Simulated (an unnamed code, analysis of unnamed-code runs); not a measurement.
# Reproducing a measured optical absorption band: F centre in BaF2, part 2 of 2

How near does this set-up come to the measured optical absorption band? Subject: F centre in BaF2. Set-up: PBE, 96-site cell, PBE lattice, 420 eV, k: the zone centre alone, difference of Kohn-Sham levels. The model is a cell of 96 host atoms with 1 F taken out. No excited state is computed here: the difference of two Kohn–Sham levels of the ground state stands in for the transition energy. The difference of two Kohn–Sham levels is the crudest estimate of an excitation energy.

unnamed code; PBE, 96-site cell, PBE lattice, 420 eV, k: the zone centre alone, difference of Kohn-Sham levels.

So far: Set-up; Relaxation, charge 0.

## (3) Ground state

Both spins' levels are needed to pick the two between which the electron moves, so the ground state is solved with empty bands.

This step: plane-wave PAW DFT, PBE; single point of a defect supercell.

Contents of ground/input.yaml:

```yaml
crystal:
  lattice:
    - [12.49198254, 0.0, 0.0]
    - [0.0, 12.49198254, 0.0]
    - [0.0, 0.0, 12.49198254]
  atoms:
    - { symbol: Ba, position: [3.5356e-05, 3.5356e-05, 3.5356e-05] }
    - { symbol: Ba, position: [0.000272019, 0.250067486, 0.250067486] }
[... 3 atom lines left out ...]
    - { symbol: F, position: [0.126252669, 0.375, 0.375] }
    - { symbol: F, position: [0.375, 0.126252669, 0.375] }
    - { symbol: F, position: [0.375, 0.375, 0.126252669] }
[... 2 atom lines left out ...]
    - { symbol: F, position: [0.375582262, 0.124543792, 0.124543792] }
[... 3 atom lines left out ...]
    - { symbol: Ba, position: [0.247810431, 0.247810431, 0.502189569] }
[... 3 atom lines left out ...]
    - { symbol: F, position: [0.375, 0.375, 0.623747331] }
[... 1 atom line left out ...]
    - { symbol: F, position: [0.124543792, 0.374417738, 0.625456208] }
[... 4 atom lines left out ...]
    - { symbol: Ba, position: [0.247810431, 0.502189569, 0.247810431] }
[... 3 atom lines left out ...]
    - { symbol: F, position: [0.375, 0.623747331, 0.375] }
[... 18 atom lines left out ...]
    - { symbol: Ba, position: [0.502189569, 0.247810431, 0.247810431] }
[... 3 atom lines left out ...]
    - { symbol: F, position: [0.623747331, 0.375, 0.375] }
[... 30 atom lines left out ...]
    - { symbol: Ba, position: [0.502189569, 0.502189569, 0.502189569] }
[... 10 atom lines left out ...]
    - { symbol: F, position: [0.875, 0.875, 0.875] }
basis:
  ecutwfc: 420
  xc_grid: 2
hamiltonian:
  xc: pbe
kpoints:
  mp_grid: { grid: [1, 1, 1] }
magnetization:
  spin_polarized: true
  initial_magnetization: 1
  spin_locking: { lock_magnetization: hard }
scf:
  occupations: { method: fermi_dirac, width: 0.01 }
  max_iter: 120
  n_extra_bands: 30
  lower_state_search: "off"
output:
  forces: true
  eigenvalues: true
  eigenstates: { localisation: true }
checkpoint:
  read: "../relax.run"
  write: "../ground.run"
  compress: false
  write_wavefunctions: true
  write_every: 100000
```

Run with:

```bash
$ dft run input.yaml --threads 2 --pin off --max-ram 4710MiB --backend cpu --events-out ev --progress --plain --runs-dir out
```

Numbers of over 12 decimals in the logs are rounded to 6 here.

What it wrote:

```text
[...]
Warning: the band count 411 (scf.n_extra_bands) hosts the net moment |M| = 1.0000 μB (N_el = 761) but caps the reachable moment at 2·n_bands − N_el = 61.0000 μB, below the 476 bands that the automatic rule leaves for it — a moment growing past the seed, or [...]
[...]
Crystal: 95 atoms, lattice volume = 1949.369 Å³
Basis set: ecut = 420 eV, 38089 PW (Γ), exchange–correlation on 180×180×180 points (8 copies of the dense FFT grid, shifted against one another)
Bands: 411, of which v1, the nominal top of the filled ones, is band 381 counted from 1 (380 counted from 0)
Symmetry: 24 space group operations
[...]
k-points: 1
[...]
Starting moments: Σ|m| = 1 μB on 95 of 95 sites; this step starts from the density that it was given
[...]
--- Forces (eV/Å), atoms counted from 1 ---
  atom   1  Ba    -0.00025283    -0.00025283    -0.00025283
  atom   2  Ba    -0.00143833    -0.00092085    -0.00092085
  [... 3 atoms left out ...]
  atom   6  F     -0.00165480     0.00000000    -0.00000000
  atom   7  F     -0.00000000    -0.00165480     0.00000000
  atom   8  F     -0.00000000     0.00000000    -0.00165480
  [... 6 atoms left out ...]
  atom  15  Ba     0.00234727     0.00234727    -0.00234727
  [... 3 atoms left out ...]
  atom  19  F     -0.00000000     0.00000000     0.00165480
  [... 6 atoms left out ...]
  atom  26  Ba     0.00234727    -0.00234727     0.00234727
  [... 3 atoms left out ...]
  atom  30  F     -0.00000000     0.00165480     0.00000000
  [... 18 atoms left out ...]
  atom  49  Ba    -0.00234727     0.00234727     0.00234727
  [... 3 atoms left out ...]
  atom  53  F      0.00165480     0.00000000    -0.00000000
  [... 30 atoms left out ...]
  atom  84  Ba    -0.00234727    -0.00234727    -0.00234727
  [... 11 atoms left out ...]
  max |Σ_I F_I| component: 2.51e-18 eV/Å
--- Band table (eV) ---
[...]
[key lines of the parts left out:]
SCF converged after 2 iterations
Magnetization: 1.0000 μB (381.0000 up, 380.0000 down)
Free energy (F): -241505.134299 eV
Fermi energy:    8.851703 (↑ 9.112074, ↓ 6.082743) eV
```

The job ended after 53 s (2 threads of Arm Neoverse V2, shared host; peak memory 2.8 GiB).

Read from the output:

* free energy: -241505.1343 eV
* total moment: 1 μB
* integral of the absolute spin density: 1.012 μB
* spin contamination: 3.80e-4

From eigenstates.tsv, first k-point; energies on the run's zero. The participation number counts the atoms that a state is spread over, of 95; bands count from 0.

| spin | band | energy (eV) | occupation | participation | largest share on | share |
| --- | --- | --- | --- | --- | --- | --- |
| down | 374 | 2.887 | 1.00 | 46.9 | F68 | 0.04 |
| down | 375 | 2.887 | 1.00 | 48.4 | F82 | 0.04 |
| down | 376 | 2.887 | 1.00 | 47.7 | F8 | 0.04 |
| down | 377 | 2.890 | 1.00 | 49.6 | F35 | 0.04 |
| down | 378 | 2.890 | 1.00 | 47.5 | F23 | 0.04 |
| down | 379 | 2.890 | 1.00 | 49.2 | F35 | 0.04 |
| down | 380 | 9.255 | 0.00 | 25.5 | Ba15 | 0.08 |
| down | 381 | 9.977 | 0.00 | 44.6 | Ba15 | 0.06 |
| down | 382 | 10.082 | 0.00 | 57.9 | Ba15 | 0.05 |
| down | 383 | 10.082 | 0.00 | 58.4 | Ba15 | 0.05 |
| down | 384 | 10.082 | 0.00 | 56.1 | Ba26 | 0.04 |
| up | 375 | 2.886 | 1.00 | 47.1 | F90 | 0.04 |
| up | 376 | 2.886 | 1.00 | 48.5 | F70 | 0.04 |
| up | 377 | 2.889 | 1.00 | 47.4 | F23 | 0.04 |
| up | 378 | 2.889 | 1.00 | 43.6 | F59 | 0.06 |
| up | 379 | 2.889 | 1.00 | 48.4 | F35 | 0.04 |
| up | 380 | 8.448 | 1.00 | 10.3 | Ba15 | 0.14 |
| up | 381 | 9.776 | 0.00 | 86.9 | Ba15 | 0.02 |
| up | 382 | 10.027 | 0.00 | 39.2 | Ba26 | 0.07 |
| up | 383 | 10.027 | 0.00 | 38.2 | Ba84 | 0.07 |
| up | 384 | 10.027 | 0.00 | 39.6 | Ba15 | 0.07 |
| up | 385 | 10.312 | 0.00 | 63.1 | Ba62 | 0.04 |

Under PBE at the zone centre alone, the highest filled state is spin up, spread over 10 of 95 atoms, and the lowest empty one, 0.81 eV above it, is spin down, spread over 25 of 95 atoms.

The atoms' spheres hold 0.17 of the 1 μB, none over 0.03 μB.

## (4) Outcome

```
difference of the two Kohn–Sham levels, taken for the vertical absorption energy : 1.58 eV
time of the whole chain                                                          : 7.4 min on 2 threads
```

**Reading.** Difference of the two Kohn–Sham levels, taken for the vertical absorption energy: computed 1.58 eV, measured 2.03 eV; 0.45 eV below the measurement. The excited 2p-like state of an F centre is diffuse and lies near the conduction band, so small cells and semilocal functionals mix it with band states. The measured peak is a vertical transition broadened by phonons.

[Logs are printed without paths, hosts, clocks, repeated set-up lines and the standing remarks that a program may print on its own settings, such as how far it seeks lower states.]

[Hosts, paths, dates, database ids (printed as entryN), source tags and the programs' standing remarks are cut or masked in the printed files.]

[For some hosts the program warned that the k-mesh of the response run may be too coarse for force constants and the static dielectric constant; such warnings are not shown here.]
